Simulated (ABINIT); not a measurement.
# Quasiparticle gap of SiC (F-43m) in ABINIT, part 2 of 3

Aim: the G0W0 gap of SiC (F-43m) on PBE, step by step.

ABINIT 10.8.3; PBE and many-body steps on it, plane waves. Known limits of the many-body steps: not at the basis limit.

So far. Step 2 (Ground state): The gap is indirect, with the least direct gap 3.19 eV higher.

### 3. Bands along the symmetry lines

Level of this step: DFT, PBE, plane waves, norm-conserving pseudopotentials (ABINIT).

The cheap functional maps the bands first; the places of the edges decide which points the dearer methods must see.

run.abi

```
acell 3*1.0 Angstrom
rprim 
  -0.000000000000 2.179000000000 2.179000000000
  2.179000000000 -0.000000000000 2.179000000000
  2.179000000000 2.179000000000 -0.000000000000
ntypat 2
znucl 14 6
natom 2
typat 1 2
xred 
  0.000000000000 0.000000000000 0.000000000000
  0.250000000000 0.250000000000 0.250000000000
pp_dirpath "pseudos"
pseudos "Si.upf, C.upf"
ecut 37
iscf -2
irdden 1
kptopt 0
nkpt 50
kpt 
  0.00000000 0.00000000 0.00000000
  -0.06250000 -0.06250000 0.00000000
  -0.12500000 -0.12500000 0.00000000
  -0.18750000 -0.18750000 0.00000000
  -0.25000000 -0.25000000 0.00000000
  -0.31250000 -0.31250000 0.00000000
  -0.37500000 -0.37500000 0.00000000
  -0.43750000 -0.43750000 0.00000000
  -0.50000000 -0.50000000 0.00000000
  -0.48437500 -0.48437500 0.03125000
  -0.46875000 -0.46875000 0.06250000
  -0.45312500 -0.45312500 0.09375000
  -0.43750000 -0.43750000 0.12500000
  -0.42187500 -0.42187500 0.15625000
  -0.40625000 -0.40625000 0.18750000
  -0.39062500 -0.39062500 0.21875000
  -0.37500000 -0.37500000 0.25000000
  -0.37500000 0.00000000 0.37500000
  -0.32812500 0.00000000 0.32812500
  -0.28125000 0.00000000 0.28125000
  -0.23437500 0.00000000 0.23437500
  -0.18750000 0.00000000 0.18750000
  -0.14062500 0.00000000 0.14062500
  -0.09375000 0.00000000 0.09375000
  -0.04687500 0.00000000 0.04687500
  0.00000000 0.00000000 0.00000000
  0.00000000 0.00000000 0.06250000
  0.00000000 0.00000000 0.12500000
  0.00000000 0.00000000 0.18750000
  0.00000000 0.00000000 0.25000000
  0.00000000 0.00000000 0.31250000
  0.00000000 0.00000000 0.37500000
  0.00000000 0.00000000 0.43750000
  0.00000000 0.00000000 0.50000000
  -0.06250000 -0.03125000 0.46875000
  -0.12500000 -0.06250000 0.43750000
  -0.18750000 -0.09375000 0.40625000
  -0.25000000 -0.12500000 0.37500000
  -0.31250000 -0.15625000 0.34375000
  -0.37500000 -0.18750000 0.31250000
  -0.43750000 -0.21875000 0.28125000
  -0.50000000 -0.25000000 0.25000000
  -0.50000000 -0.28125000 0.21875000
  -0.50000000 -0.31250000 0.18750000
  -0.50000000 -0.34375000 0.15625000
  -0.50000000 -0.37500000 0.12500000
  -0.50000000 -0.40625000 0.09375000
  -0.50000000 -0.43750000 0.06250000
  -0.50000000 -0.46875000 0.03125000
  -0.50000000 -0.50000000 0.00000000
istwfk *1
nband 14
nbdbuf 5
tolwfr 1e-07
nstep 50
prtwf 0
prtvol 0
indata_prefix "in"
outdata_prefix "out"
tmpdata_prefix "tmp"
```

Launch:

```bash
$ OMP_NUM_THREADS=1 mpirun -n 4 abinit run.abi > log
```

Numbers of over 12 decimals in the logs are rounded to 6 here.

The program printed:

```text
.Version 10.8.3 of ABINIT. v10.8.2 released Aug 2026.

 Symmetries : space group F-4 3 m (#216); Bravais cF (face-center cubic)
[... echo of the input left out ...]
== DATASET  1 ==================================================================
-   mpi_nproc: 4, omp_nthreads: 1 (-1 if OMP is not activated)

--- !DatasetInfo
iteration_state: {dtset: 1, }
dimensions: {natom: 2, nkpt: 50, mband: 14, nsppol: 1, nspinor: 1, nspden: 1, mpw: 1524, }
cutoff_energies: {ecut:  37.0, pawecutdg:  -1.0, }
electrons: {nelect:   8.00000000E+00, charge:   0.00000000E+00, occopt:   1.00000000E+00, tsmear:   1.00000000E-02, }

 Real(R)+Recip(G) space primitive vectors, cartesian coordinates (Bohr,Bohr^-1):
 R(1)=  0.0000000  4.1177132  4.1177132  G(1)= -0.1214266  0.1214266  0.1214266
 R(2)=  4.1177132  0.0000000  4.1177132  G(2)=  0.1214266 -0.1214266  0.1214266
 R(3)=  4.1177132  4.1177132  0.0000000  G(3)=  0.1214266  0.1214266 -0.1214266
 Unit cell volume ucvol=  1.3963629E+02 bohr^3
 Angles (23,13,12)=  6.00000000E+01  6.00000000E+01  6.00000000E+01 degrees

 getcut: wavevector=  0.0000  0.0000  0.0000  ngfft=  32  32  32
         ecut(hartree)=     37.000   => boxcut(ratio)=   2.00684

--- Pseudopotential description ------------------------------------------------
- Si Generated using ONCVPSP code by D. R. Hamann
- 14.00000   4.00000  171031                  znucl, zion, pspdat
12 -101130 2 -1 1510                          pspcod,pspxc,lmax,lloc,mmax
     nproj     2     2     2
  pspatm : epsatm=    9.34321561
         --- l  ekb(1:nproj) -->
             0    5.168965    0.829883
             1    2.571282    0.578307
             2   -2.427311   -0.488097
 pspatm: atomic psp has been read  and splines computed

- C Generated using ONCVPSP code by D. R. Hamann
-  6.00000   4.00000  171031                  znucl, zion, pspdat
12 -101130 1 -1 1248                          pspcod,pspxc,lmax,lloc,mmax
     nproj     2     2     0
  pspatm : epsatm=    4.31346680
         --- l  ekb(1:nproj) -->
[...]
pspatm: atomic psp has been read  and splines computed

--------------------------------------------------------------------------------

================================================================================
 prteigrs : about to open file out_EIG
 Non-SCF case, kpt    1 (  0.00000  0.00000  0.00000), residuals and eigenvalues=
  1.93E-08  2.67E-08  9.30E-08  9.03E-08  6.58E-08  7.68E-08  2.24E-08  9.71E-08
  6.50E-08  6.62E-08  5.83E-08  9.53E-08  5.42E-08  8.29E-08
 -3.1511E-01  2.5118E-01  2.5118E-01  2.5118E-01  4.7989E-01  5.1987E-01
  5.1987E-01  5.1987E-01  7.8510E-01  7.8510E-01  8.5604E-01  8.8634E-01
  8.8634E-01  8.8634E-01
 Non-SCF case, kpt    2 ( -0.06250 -0.06250  0.00000), residuals and eigenvalues=
  8.50E-09  3.48E-08  4.48E-08  4.09E-08  2.08E-08  1.36E-08  6.84E-08  8.74E-08
[...]
8.9386E-01  9.2501E-01
 Non-SCF case, kpt    3 ( -0.12500 -0.12500  0.00000), residuals and eigenvalues=
  5.14E-08  7.68E-08  4.90E-08  2.23E-08  3.33E-08  4.13E-08  5.11E-08  9.49E-08
[...]
9.1638E-01  9.7112E-01
[...]
Non-SCF case, kpt   49 ( -0.50000 -0.46875  0.03125), residuals and eigenvalues=
[...]
1.0947E+00  1.1744E+00
 Non-SCF case, kpt   50 ( -0.50000 -0.50000  0.00000), residuals and eigenvalues=
[...]
1.0837E+00  1.1691E+00

--- !ResultsGS
iteration_state: {dtset: 1, }
comment   : Summary of ground state results
lattice_vectors:
- [ -0.0000000,   4.1177132,   4.1177132, ]
- [  4.1177132,  -0.0000000,   4.1177132, ]
- [  4.1177132,   4.1177132,  -0.0000000, ]
lattice_lengths: [   5.82333,    5.82333,    5.82333, ]
lattice_angles: [ 60.000,  60.000,  60.000, ] # degrees, (23, 13, 12)
lattice_volume:   1.3963629E+02
convergence: {deltae:  0.000E+00, res2:  0.000E+00, residm:  9.999E-08, diffor:  0.000E+00, }
etotal    :  -1.02697872E+01
entropy   :   0.00000000E+00
fermie    :   2.51183540E-01
cartesian_stress_tensor: null
pressure_GPa: null
xred      :
- [  0.0000E+00,   0.0000E+00,   0.0000E+00, Si]
- [  2.5000E-01,   2.5000E-01,   2.5000E-01,  C]
cartesian_forces: null
force_length_stats: {min: null, max: null, mean: null, }

 Integrated electronic density in atomic spheres:
 ------------------------------------------------
 Atom  Sphere_radius  Integrated_density
[...]
================================================================================

 ----iterations are completed or convergence reached----

 Mean square residual over all n,k,spin=   42.768E-09; max=  99.989E-09
 reduced coordinates (array xred) for    2 atoms
       0.000000000000      0.000000000000      0.000000000000
       0.250000000000      0.250000000000      0.250000000000

 cartesian coordinates (angstrom) at end:
    1      0.000000     0.000000     0.000000
    2      1.089500     1.089500     1.089500
 length scales=  1.889726125908  1.889726125908  1.889726125908 bohr
              =  1.000000000000  1.000000000000  1.000000000000 angstroms
 prteigrs : about to open file out_EIG
 Eigenvalues (hartree) for nkpt=  50  k points:
 kpt#   1, nband= 14, wtk=  1.00000, kpt=  0.0000  0.0000  0.0000 (reduced coord)
[...]
kpt#   2, nband= 14, wtk=  1.00000, kpt= -0.0625 -0.0625  0.0000 (reduced coord)
[...]
kpt#   3, nband= 14, wtk=  1.00000, kpt= -0.1250 -0.1250  0.0000 (reduced coord)
[...]
kpt#  49, nband= 14, wtk=  1.00000, kpt= -0.5000 -0.4687  0.0313 (reduced coord)
  -0.13046   -0.03480    0.13098    0.13132    0.30612    0.41484    0.75986    0.76594
   0.79086    0.97615    1.05845    1.08064    1.09474    1.17439
 kpt#  50, nband= 14, wtk=  1.00000, kpt= -0.5000 -0.5000  0.0000 (reduced coord)
  -0.13075   -0.03555    0.13389    0.13389    0.30121    0.41043    0.76569    0.76569
   0.79395    0.98754    1.06789    1.06789    1.08369    1.16910

== END DATASET(S) ==============================================================
================================================================================

 -outvars: echo values of variables after computation  --------
            nband          14
             nkpt          50
          spgroup         216
 [... the other variables as echoed above ...]

 Calculation completed.
```

The job ended after 4 s (4 MPI ranks of Arm Neoverse V1, shared host; peak memory 0.24 GiB; 16 s of CPU time).

Numbers from this step:

* gap: 1.361 eV
* k of the valence top: 0, 0, 0
* k of the conduction bottom: -0.5, -0.5, 0
* least direct gap: 4.553 eV

The gap is 1.361 eV, as in the run before at this level.

The electronic bands at the labelled points (eV, zero at the top of the highest filled band; v1 is the highest filled band, c1 the lowest empty one):

```
    point      v4     v3     v2     v1    c1    c2     c3     c4
        Γ  -15.41   0.00   0.00   0.00  6.22  7.31   7.31   7.31
  halfway  -13.81  -3.35  -1.94  -1.94  4.06  6.35  10.58  10.58
        X  -10.39  -7.80  -3.19  -3.19  1.36  4.33  14.00  14.00
  halfway  -10.34  -7.64  -4.23  -3.04  2.10  5.31  13.33  13.54
        U  -10.39  -7.28  -5.55  -2.60  3.11  7.78  11.84  12.45
jump to K  -10.39  -7.28  -5.55  -2.60  3.11  7.78  11.84  12.45
  halfway  -13.64  -4.48  -2.93  -0.54  6.77  7.84   8.25   9.05
        Γ  -15.41   0.00   0.00   0.00  6.22  7.31   7.31   7.31
  halfway  -14.21  -4.30  -0.61  -0.61  5.99  7.91   7.91   9.35
        L  -11.84  -8.54  -1.05  -1.05  5.43  7.23   7.23  10.05
  halfway  -11.20  -7.83  -3.71  -2.26  5.25  7.28  10.15  11.00
        W  -10.16  -7.03  -4.99  -4.69  5.21  9.44   9.45   9.79
  halfway  -10.28  -7.49  -4.07  -4.05  3.06  6.02  11.94  13.32
        X  -10.39  -7.80  -3.19  -3.19  1.36  4.33  14.00  14.00
```

The electronic bands as a text plot (rows in eV, shown from -8.0 to 7.4 only):

```
    7.0 |+++++           +      ++++++++        +++++++
    6.4 |++++ ++                     +++++++
    5.8 |       ++      +     ++            +++++ ++++       +
    5.1 |    +    +    +    ++                   +    ++++++  +
    4.5 |          ++++                                     +  ++
    3.8 |     ++           +
    3.2 |       ++        +                                  +
    2.6 |               ++                                    +
    1.9 |         +   ++                                       +
    1.3 |          +++                                          +
    0.6 |
    0.0 |**                      **********
   -0.6 |  **                   *  ***  *  *****
   -1.3 |  ***              ****         **     *****
   -1.9 |    ***           *     ****               **
   -2.6 |       ***      **                *         **
   -3.2 |     **   ******       ***                    *       **
   -3.8 |                     **                      * *    **
   -4.5 |       **     **       *           *          * ****
   -5.1 |                *  **                          ****
   -5.8 |         *       **  **             **
   -6.4 |                   **
   -7.0 |          **     **                   *        *****
   -7.7 |            *****                            **     ****
         Γ           X  U|K            Γ         L        W     X
```

### 4. Empty states on the mesh, 6×6×6 mesh, 537 bands

The sums over transitions need many empty states on a uniform mesh; this step solves for them.

run.abi

```
acell 3*1.0 Angstrom
rprim 
  -0.000000000000 2.179000000000 2.179000000000
  2.179000000000 -0.000000000000 2.179000000000
  2.179000000000 2.179000000000 -0.000000000000
ntypat 2
znucl 14 6
natom 2
typat 1 2
xred 
  0.000000000000 0.000000000000 0.000000000000
  0.250000000000 0.250000000000 0.250000000000
pp_dirpath "pseudos"
pseudos "Si.upf, C.upf"
ecut 37
ngkpt 6 6 6
nshiftk 1
shiftk 0 0 0
kptopt 1
chksymbreak 0
irdden 1
istwfk *1
nband 537
prtvol 0
optdriver 6
gwr_task "HDIAGO"
paral_kgb 0
occopt 1
indata_prefix "in"
outdata_prefix "out"
tmpdata_prefix "tmp"
```

The program printed:

```text
[banner, memory and clock lines left out]
.Version 10.8.3 of ABINIT. v10.8.2 released Aug 2026.

 Symmetries : space group F-4 3 m (#216); Bravais cF (face-center cubic)
[... echo of the input left out ...]
== DATASET  1 ==================================================================
-   mpi_nproc: 4, omp_nthreads: 1 (-1 if OMP is not activated)

--- !DatasetInfo
iteration_state: {dtset: 1, }
dimensions: {natom: 2, nkpt: 16, mband: 537, nsppol: 1, nspinor: 1, nspden: 1, mpw: 1524, }
cutoff_energies: {ecut:  37.0, pawecutdg:  -1.0, }
electrons: {nelect:   8.00000000E+00, charge:   0.00000000E+00, occopt:   1.00000000E+00, tsmear:   1.00000000E-02, }

.Using double precision arithmetic; gwpc =  8

- Reading GS density from: in_DEN

--- Pseudopotential description ------------------------------------------------
- Si Generated using ONCVPSP code by D. R. Hamann
- 14.00000   4.00000  171031                  znucl, zion, pspdat
12 -101130 2 -1 1510                          pspcod,pspxc,lmax,lloc,mmax
     nproj     2     2     2
  pspatm : epsatm=    9.34321561
         --- l  ekb(1:nproj) -->
             0    5.168965    0.829883
             1    2.571282    0.578307
             2   -2.427311   -0.488097
 pspatm: atomic psp has been read  and splines computed

- C Generated using ONCVPSP code by D. R. Hamann
-  6.00000   4.00000  171031                  znucl, zion, pspdat
12 -101130 1 -1 1248                          pspcod,pspxc,lmax,lloc,mmax
     nproj     2     2     0
  pspatm : epsatm=    4.31346680
         --- l  ekb(1:nproj) -->
             0    6.481548    0.385504
             1   -4.199961   -0.877517
 pspatm: atomic psp has been read  and splines computed

   1.09253459E+02                                ecore*ucvol(ha*bohr**3)

 Total charge density [el/Bohr^3]
)     Maximum=    2.7627E-01  at reduced coord.    0.1875    0.2188    0.4063
)     Minimum=    1.3992E-03  at reduced coord.    0.0000    0.0000    0.0000
   Integrated=    8.0000E+00

 === KS gaps after direct diagonalization ===
 Indirect band gap semiconductor
 Fundamental gap:     1.361 (eV)
   VBM:     6.835 (eV) at k: [ 0.0000E+00,  0.0000E+00,  0.0000E+00]
   CBM:     8.196 (eV) at k: [ 5.0000E-01,  5.0000E-01,  0.0000E+00]
 Direct gap:         4.553 (eV) at k: [ 5.0000E-01,  5.0000E-01,  0.0000E+00]

== END DATASET(S) ==============================================================

 -outvars: echo values of variables after computation  --------
           etotal      0.0000000000E+00
            nband         537
             nkpt          16
          spgroup         216
 [... the other variables as echoed above ...]

 Calculation completed.
```

Wall time 17 s (4 MPI ranks); peak memory 0.77 GiB; 69 s of CPU time.

Numbers from this step:

- gap: 1.361 eV
- k of the valence top: 0, 0, 0
- k of the conduction bottom: 0.5, 0.5, 0
- least direct gap: 4.553 eV
- k points computed: 16
- lowest point of the top converged band, above the valence top: 453.3667 eV

On this mesh the gap is 1.361 eV.

### 5. Screening, 6×6×6 mesh, 529 bands, screening to 598.7 eV

The RPA dielectric matrix is built and inverted for each q.

This step: RPA screening on PBE, plane waves, norm-conserving pseudopotentials.

Edit run.abi of step 4 so:

```diff
@@ -20,10 +20,11 @@
 chksymbreak 0
-irdden 1
 istwfk *1
-nband 537
-prtvol 0
-optdriver 6
-gwr_task "HDIAGO"
-paral_kgb 0
 occopt 1
+irdwfk 1
+optdriver 3
+nband 529
+ecuteps 22
+inclvkb 2
+awtr 1
+symchi 1
 indata_prefix "in"
```

The program printed:

```text
.Version 10.8.3 of ABINIT. v10.8.2 released Aug 2026.

 Symmetries : space group F-4 3 m (#216); Bravais cF (face-center cubic)
[... echo of the input left out ...]
== DATASET  1 ==================================================================
-   mpi_nproc: 4, omp_nthreads: 1 (-1 if OMP is not activated)

--- !DatasetInfo
iteration_state: {dtset: 1, }
dimensions: {natom: 2, nkpt: 16, mband: 529, nsppol: 1, nspinor: 1, nspden: 1, mpw: 1524, }
cutoff_energies: {ecut:  37.0, pawecutdg:  -1.0, }
electrons: {nelect:   8.00000000E+00, charge:   0.00000000E+00, occopt:   1.00000000E+00, tsmear:   1.00000000E-02, }

 SCREENING: Calculation of the susceptibility and dielectric matrices

 Based on a program developped by R.W. Godby, V. Olevano, G. Onida, and L. Reining.
 Incorporated in ABINIT by V. Olevano, G.-M. Rignanese, and M. Torrent.
.Using double precision arithmetic ; gwpc =  8

[... cell and pseudopotentials left out ...]
--------------------------------------------------------------------------------

 ==== K-mesh for the wavefunctions ====
 Number of points in the irreducible wedge :    16
[... list of points left out ...]
 Together with 24 symmetry operations and time-reversal symmetry
 yields   216 points in the full Brillouin Zone.

 ==== Q-mesh for the screening function ====
 Number of points in the irreducible wedge :    16
[... list of points left out ...]
 Together with 24 symmetry operations and time-reversal symmetry
 yields   216 points in the full Brillouin Zone.

 setmesh: FFT mesh size selected  =    27x   27x   27
          total number of points  =        19683

 vcoul_init : cutoff-mode = AUXILIARY_FUNCTION
 q-points for optical limit:   1
     1)      0.000010    0.000020    0.000030

- screening: taking advantage of time-reversal symmetry
- Maximum band index for partially occupied states nbvw = 4
- Remaining bands to be divided among processors   nbcw = 525
- Number of bands treated by each node ~131

 Number of electrons calculated from density =    8.0000; Expected =    8.0000
 average of density, n =  0.057292
 r_s =    1.6092
 omega_plasma =   23.0888 [eV]

 calculating chi0 at frequencies [eV] :
  1    0.000000E+00    0.000000E+00
  2    0.000000E+00    2.308880E+01

--------------------------------------------------------------------------------
  q-point number  1        q = ( 0.000000, 0.000000, 0.000000) [r.l.u.]
--------------------------------------------------------------------------------
[... chi0 elements left out ...]
 For q-point:  0.000010 0.000020 0.000030
  dielectric constant =   7.0817
  dielectric constant without local fields =   7.7436

  Average fulfillment of the sum rule on Im[epsilon] for q-point    1 :     98.38  [%]
[... wings left out ...]
  q-point number  2        q = ( 0.166667, 0.000000, 0.000000) [r.l.u.]
--------------------------------------------------------------------------------
[... chi0 elements left out ...]
  Average fulfillment of the sum rule on Im[epsilon] for q-point    2 :     98.47  [%]

 [... 14 further q-points ...]
```

Elapsed: 20 min, on 4 MPI ranks; peak memory 4 GiB; 81 min of CPU time.

This step gave:

| Property | Result |
| --- | --- |
| ε∞ with local fields, on this mesh, along the program's q direction | 7.082 |
| the same without local fields | 7.744 |
| plasma frequency | 23.09 eV |
| plane waves in the screening matrix | 701 |

Local fields lower ε∞ by 9 %.

[end of part 2 of 3]

[Paths, hosts, dates, memory and timing lines, banners, echoed tables and standing remarks are left out of the program output.]

[Logs are printed without paths, hosts, clocks, repeated set-up lines and the standing remarks that a program may print on its own settings, such as how far it seeks lower states.]

[Runs of the session that timed out or met a known fault of the program may be left out.]

[Hosts, paths, dates, database ids (printed as entryN), source tags and the programs' standing remarks are cut or masked in the printed files.]

[G0W0 gaps are taken among the corrected bands and points alone; a level outside them can change the order at an edge.]

[Where the unnamed code stands beside ABINIT at settings called matched, ABINIT's density can come from a denser mesh and the files from another edition; pairs whose starting gaps differed by over 0.03 eV were left out, so agreement reads better than it is.]
